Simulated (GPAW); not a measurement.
## Energy-loss spectra of GaN at finite momentum

Aim: the loss function of GaN against energy and momentum transfer, as electron energy-loss or inelastic X-ray scattering sees it. The cell comes from an older database entry, whose edges can differ from later determinations, mostly by under a per cent.

Main program and level: GPAW 26.7.0; DFT, PBE, plane-wave PAW (GPAW data sets), scalar-relativistic, RPA, finite momentum transfer.

The database entry behind the starting cell differs from later determinations by our own check (about 0.3 % short, ideal inner coordinate), so it need not match the best structure at ambient conditions.

**1. The structure**

Symmetry: P6_3mc, No. 186, hexagonal system. The conventional cell has a = 3.180 Å, b = 3.180 Å, c = 5.166 Å, α = 90.00°, β = 90.00°, γ = 120.00°. Nearest to Ga lie 4 N at 1.94 to 1.95 Å. N has 4 Ga at 1.94 to 1.95 Å nearest. Farther neighbours and most contacts between anions are not listed.

**2. Ground state**

The self-consistent density comes first; it also tells whether there is a gap, which decides the occupations and the need for a Drude term.

This step: DFT, PBE, plane-wave PAW (GPAW data sets), scalar-relativistic, ground state (GPAW 26.7.0).

The input, gs.py:

```python
from ase import Atoms
from ase.dft.bandgap import bandgap
from gpaw import GPAW, PW, FermiDirac

atoms = Atoms(['Ga', 'Ga', 'N', 'N'],
              cell=[[3.180000000000, 0.000000000000, 0.000000000000],
                    [-1.590000000000, 2.753960784000, 0.000000000000],
                    [0.000000000000, 0.000000000000, 5.166000000000]],
              scaled_positions=[[0.666666666700, 0.333333333300, 0.500000000000],
                                [0.333333333300, 0.666666666700, 0.000000000000],
                                [0.666666666700, 0.333333333300, 0.875000000000],
                                [0.333333333300, 0.666666666700, 0.375000000000]],
              pbc=[True, True, True])
atoms.calc = GPAW(mode=PW(500), xc='PBE', kpts={'size': (12, 12, 5), 'gamma': True},
                  occupations=FermiDirac(0.05), maxiter=150, txt='gs.txt')
print('energy (eV)', atoms.get_potential_energy())
print('Fermi level (eV)', atoms.calc.get_fermi_level())
print('valence electrons', atoms.calc.get_number_of_electrons())
print('gap (eV)', bandgap(atoms.calc, output=None)[0])
print('direct gap (eV)', bandgap(atoms.calc, direct=True, output=None)[0])
atoms.calc.write('gs.gpw')
```

The run is started by

```bash
OMP_NUM_THREADS=1 python gs.py
```

Numbers of over 12 decimals in the logs are rounded to 6 here.

What it wrote:

```text
__  _  _
 | _ |_)|_||  |
 |__||  | ||/\| - 26.7.0

Versions:
  Python: 3.12.14
  ASE:    3.29.0
  Numpy:  2.5.5
  Scipy:  1.18.1
  Libxc:  7.0.0

Input parameters:
  mode=PW(ecut=500.0),
  kpts=MonkhorstPack(size=(12, 12, 5), gamma=True),
  maxiter=150,
  occupations=Occupations(name='fermi-dirac', width=0.05, fixmagmom=False),
  xc=XC(name='PBE')

Diagonalizing LCAO Hamiltonian
Converting LCAO to pw mode

           N
[...]
|          1 |        -7.144 |     2.000 |
|          2 |        -0.523 |     2.000 |
[...]
|         12 |        16.578 |     0.000 |
|         13 |        17.518 |     0.000 |

Gap: 1.943 eV
Transition (v -> c):
  (s=0, k=0, n=7, [-0.00, -0.00, 0.00]) -> (s=0, k=0, n=8, [-0.00, -0.00, 0.00])
No difference between direct/indirect transitions

--- standard output ---
energy (eV) -22.961199
Fermi level (eV) 7.563436
valence electrons 16.0
gap (eV) 1.943123
direct gap (eV) 1.943123
[key lines of the parts left out:]
Converged in 9 steps
Free energy:     -22.961199
dipole moment: (-0.000054, -0.000022, -11.563227)  # |e|*Ang
```

It took 26 s on 1 thread of Arm Neoverse V1, shared host; peak memory 0.17 GiB.

Numbers from this step:

| Item | Value |
| --- | --- |
| energy | -22.96 eV |
| Fermi energy | 7.563 eV |
| gap on the k-mesh | 1.943 eV |
| direct gap on the mesh | 1.943 eV |
| electrons | 16 |

There is a gap, 1.94 eV on this mesh (points off the mesh can give less).

**3. Bands for the response**

At the fixed density, many empty bands are solved on the mesh of the response, since the spectrum sums over them.

This step: DFT, PBE, plane-wave PAW (GPAW data sets), scalar-relativistic, bands at fixed density (GPAW 26.7.0).

The input, nscf.py:

```python
from ase.dft.bandgap import bandgap
from gpaw import GPAW, FermiDirac

calc = GPAW('gs.gpw').fixed_density(kpts={'size': (15, 15, 8), 'gamma': True}, nbands=53, convergence={'bands': 47},
                                    occupations=FermiDirac(0.001), txt='nscf.txt')
print('gap (eV)', bandgap(calc, output=None)[0])
print('direct gap (eV)', bandgap(calc, direct=True, output=None)[0])
print('top band over the Fermi level (eV)', min(calc.get_eigenvalues(kpt=k)[46] for k in range(len(calc.get_ibz_k_points()))) - calc.get_fermi_level())
calc.write('full.gpw', mode='all')
```

The run is started by

```bash
OMP_NUM_THREADS=1 python nscf.py
```

What it wrote:

```text
Diagonalizing LCAO Hamiltonian
Converting LCAO to pw mode
convergence criteria:
- Maximum integral of absolute [eigenst]ate change: 4e-08 eV^2 / valence electron
maximum number of iterations: 150

SCF iterations
|iter     |      energy | eigst |  dens |
|iter:   1||             | +3.81 |       |
|iter:   2||             | +2.51 |       |
|iter:   3||             | +1.31 |       |
[...]
|iter:  10||             | -6.22 |       |
|iter:  11||             | -6.82 |       |
|iter:  12||             | -7.43c|       |
SCF steps: 12
  __  _  _
 | _ |_)|_||  |
 |__||  | ||/\| - 26.7.0

Versions:
  Python: 3.12.14
  ASE:    3.29.0
  Numpy:  2.5.5
  Scipy:  1.18.1
  Libxc:  7.0.0

Input parameters:
  mode=PW(ecut=500.0),
  convergence={'bands': 47},
  gpts=array([18, 18, 27]),
  kpts=MonkhorstPack(size=(15, 15, 8), gamma=True),
  maxiter=150,
  nbands=53,
  occupations=Occupations(name='fermi-dirac', width=0.001, fixmagmom=False),
  parallel={},
  xc=XC(name='PBE')

--- standard output ---
gap (eV) 1.943123
direct gap (eV) 1.943123
top band over the Fermi level (eV) 39.701462
```

Elapsed: 4.4 min, on 1 thread; peak memory 0.39 GiB.

**4. Loss at finite momentum**

At finite momentum transfer the loss function −Im 1/ε shows plasmons and single-particle transitions.

This step: DFT, PBE, plane-wave PAW (GPAW data sets), scalar-relativistic, RPA, finite momentum transfer (GPAW 26.7.0).

The input, eels.py:

```python
import numpy as np
from gpaw.response.df import DielectricFunction

df = DielectricFunction('full.gpw', frequencies={'type': 'nonlinear', 'domega0': 0.03, 'omega2': 8},
                        ecut=60,
                        eta=0.2,
                        nbands=47,
                        txt='df.txt')
for i, q_c in enumerate([[0.0666666667, 0.0000000000, 0.0000000000], [0.1333333333, 0.0000000000, 0.0000000000], [0.2000000000, 0.0000000000, 0.0000000000], [0.2666666667, 0.0000000000, 0.0000000000], [0.3333333333, 0.0000000000, 0.0000000000], [0.4000000000, 0.0000000000, 0.0000000000]]):
    df.get_eels_spectrum(xc='RPA', q_c=np.array(q_c), filename=f'eels_{i}.csv')
```

The run is started by

```bash
OMP_NUM_THREADS=1 python eels.py
```

What it wrote:

```text
Using integrator: PointIntegrator
NonLinearFrequencyDescriptor(from 0.000 to 62.602 eV, 493 points)
Nonperiodic BCs:  [False False False]
Using integrator: PointIntegrator
NonLinearFrequencyDescriptor(from 0.000 to 62.602 eV, 493 points)
Nonperiodic BCs:  [False False False]

Calculating chi0 body with:
    Ground state adapter containing:
    Number of spins: 1
    Number of kpoints: 1800
    Number of irreducible kpoints: 192
    Number of completely occupied states: 8
    Number of partially occupied states: 8

    Linear response parametrization:
    q_c: [0.0666666667, 0.0, 0.0]
    Number of frequency points: 493
    Planewave cutoff: 60.0
    Number of bands: 47
    Number of planewaves: 41
    Broadening (eta): 0.2

Integrating chi0 body.

Symmetries of q_c:
    Direct symmetries (Uq -> q): 2
    Indirect symmetries (TUq -> q): 0
In total 2 allowed symmetries.

960 groups of equivalent kpoints. 46.666667% reduction.

Integral kind: spectral function
```

Wall time 6.5 min (1 thread); peak memory 0.27 GiB.

Read-outs, printed or worked out from the files:

| Item | Value |
| --- | --- |
| centre of weight of the strongest loss peak in the window | 21.29 eV |

The loss function −Im 1/ε(q,E) has structure finer than the step of the table below, so its rows give means over 2 eV, whole bins alone (the curve runs from 0 to 36 eV). Peaks (eV: height): q = 0.15 Å⁻¹ 21.9: 2.83; q = 0.30 Å⁻¹ 21.9: 2.64; q = 0.46 Å⁻¹ 22.2: 2.35; q = 0.61 Å⁻¹ 22.6: 1.99; q = 0.76 Å⁻¹ 22.3: 1.69.

The momentum lies along (0.87, 0.50, 0.00). Table of loss function −Im 1/ε(q,E) by energy loss; means over each step:

```tsv
energy loss (eV)	q = 0.15 Å⁻¹	q = 0.30 Å⁻¹	q = 0.46 Å⁻¹	q = 0.61 Å⁻¹	q = 0.76 Å⁻¹	q = 0.91 Å⁻¹
2	0.0127	0.00705	0.00377	0.00261	0.00208	0.00179
4	0.0386	0.0365	0.0290	0.0187	0.0109	0.00737
6	0.0750	0.0694	0.0621	0.0569	0.0496	0.0407
8	0.147	0.140	0.135	0.125	0.112	0.101
10	0.221	0.209	0.189	0.168	0.155	0.144
12	0.208	0.214	0.218	0.222	0.220	0.219
14	0.329	0.334	0.341	0.346	0.344	0.343
16	0.542	0.555	0.573	0.586	0.593	0.589
18	1.10	1.08	1.05	0.998	0.904	0.793
20	2.29	2.07	1.77	1.46	1.19	0.953
22	2.58	2.44	2.19	1.87	1.56	1.29
24	1.40	1.49	1.56	1.56	1.42	1.19
26	0.956	0.991	1.05	1.13	1.19	1.19
28	0.600	0.643	0.717	0.826	0.958	1.10
30	0.331	0.363	0.418	0.498	0.589	0.693
32	0.391	0.407	0.435	0.481	0.539	0.600
34	0.349	0.368	0.397	0.432	0.471	0.514
```

**5. Loss with ALDA**

ALDA on top of RPA lets exchange and correlation respond too.

This step: DFT, PBE, plane-wave PAW (GPAW data sets), scalar-relativistic, linear-response TDDFT with the ALDA kernel, finite momentum transfer (GPAW 26.7.0).

Edit eels.py of step 4 so:

```diff
@@ -9,2 +9,2 @@
 for i, q_c in enumerate([[0.0666666667, 0.0000000000, 0.0000000000], [0.1333333333, 0.0000000000, 0.0000000000], [0.2000000000, 0.0000000000, 0.0000000000], [0.2666666667, 0.0000000000, 0.0000000000], [0.3333333333, 0.0000000000, 0.0000000000], [0.4000000000, 0.0000000000, 0.0000000000]]):
-    df.get_eels_spectrum(xc='RPA', q_c=np.array(q_c), filename=f'eels_{i}.csv')
+    df.get_eels_spectrum(xc='ALDA', q_c=np.array(q_c), filename=f'eels_{i}.csv')
```

The run is started by

```bash
OMP_NUM_THREADS=1 python eels.py
```

What it wrote:

```text
Using integrator: PointIntegrator
NonLinearFrequencyDescriptor(from 0.000 to 62.602 eV, 493 points)
Nonperiodic BCs:  [False False False]
Using integrator: PointIntegrator
NonLinearFrequencyDescriptor(from 0.000 to 62.602 eV, 493 points)
Nonperiodic BCs:  [False False False]

Calculating chi0 body with:
    Ground state adapter containing:
    Number of spins: 1
    Number of kpoints: 1800
    Number of irreducible kpoints: 192
    Number of completely occupied states: 8
    Number of partially occupied states: 8

    Linear response parametrization:
    q_c: [0.0666666667, 0.0, 0.0]
    Number of frequency points: 493
    Planewave cutoff: 60.0
    Number of bands: 47
    Number of planewaves: 41
    Broadening (eta): 0.2

Integrating chi0 body.

Symmetries of q_c:
    Direct symmetries (Uq -> q): 2
    Indirect symmetries (TUq -> q): 0
In total 2 allowed symmetries.

960 groups of equivalent kpoints. 46.666667% reduction.

Integral kind: spectral function
```

Wall time 6.8 min (1 thread); peak memory 0.54 GiB.

Numbers from this step:

```
centre of weight of the strongest loss peak in the window : 21.30 eV
```

The loss function −Im 1/ε(q,E) has structure finer than the step of the table below, so its rows give means over 2 eV, whole bins alone (the curve runs from 0 to 36 eV). Peaks (eV: height): q = 0.15 Å⁻¹ 21.9: 2.91; q = 0.30 Å⁻¹ 21.9: 2.73; q = 0.46 Å⁻¹ 22.0: 2.44; q = 0.61 Å⁻¹ 22.3: 2.07; q = 0.76 Å⁻¹ 22.2: 1.78.

The momentum lies along (0.87, 0.50, 0.00). The loss function −Im 1/ε(q,E) by energy loss; means over each step:

```tsv
energy loss (eV)	q = 0.15 Å⁻¹	q = 0.30 Å⁻¹	q = 0.46 Å⁻¹	q = 0.61 Å⁻¹	q = 0.76 Å⁻¹	q = 0.91 Å⁻¹
2	0.0124	0.00697	0.00380	0.00269	0.00222	0.00196
4	0.0379	0.0361	0.0291	0.0191	0.0116	0.00807
6	0.0747	0.0699	0.0636	0.0593	0.0540	0.0459
8	0.147	0.142	0.140	0.132	0.124	0.116
10	0.213	0.206	0.191	0.175	0.168	0.162
12	0.198	0.207	0.217	0.228	0.238	0.247
14	0.320	0.329	0.343	0.357	0.370	0.378
16	0.533	0.554	0.584	0.612	0.636	0.645
18	1.09	1.09	1.08	1.05	0.961	0.852
20	2.33	2.10	1.80	1.50	1.24	1.01
22	2.65	2.51	2.27	1.94	1.64	1.38
24	1.42	1.50	1.57	1.57	1.44	1.23
26	0.984	1.02	1.07	1.15	1.22	1.25
28	0.622	0.666	0.740	0.848	0.973	1.10
30	0.381	0.411	0.462	0.536	0.618	0.708
32	0.443	0.454	0.477	0.518	0.568	0.618
34	0.380	0.396	0.421	0.451	0.485	0.521
```

The centre of weight of the strongest loss peak stays at 21.3 eV, at about the same cost with the bands' step included (this step alone took 6.8 min, against 6.5 min).

**6. Summary of results**

- centre of weight of the strongest loss peak in the window (loss at finite momentum, q = 0.15 per Å): 21.3 eV
- centre of weight of the strongest loss peak in the window (loss with ALDA, q = 0.15 per Å): 21.3 eV

What this shows: The centre of weight of the loss peak changes by under 1 % in “loss with ALDA”. At q = 0.15 Å⁻¹ the loss function has distinct maxima near 21.9 eV. Loss at finite momentum: the centre of weight of the main loss peak, taken over the points above half height, moves from 21.3 eV at q = 0.15 Å⁻¹ to 23.0 eV at 0.76 Å⁻¹. Loss with ALDA: the centre of weight of the main loss peak, taken over the points above half height, moves from 21.3 eV at q = 0.15 Å⁻¹ to 22.9 eV at 0.76 Å⁻¹. Heights and fine structure depend on the k-mesh and the broadening typed. The window ends at 36 eV, and stronger loss can lie above it. Excitons are missing, and the PBE gap sets the onset of loss too low as a rule.

[Machine, clock and banner lines and Python warnings are left out of the logs.]

[Logs are printed without paths, hosts, clocks, repeated set-up lines and the standing remarks that a program may print on its own settings, such as how far it seeks lower states.]

[Hosts, paths, dates, database ids (printed as entryN), source tags and the programs' standing remarks are cut or masked in the printed files.]
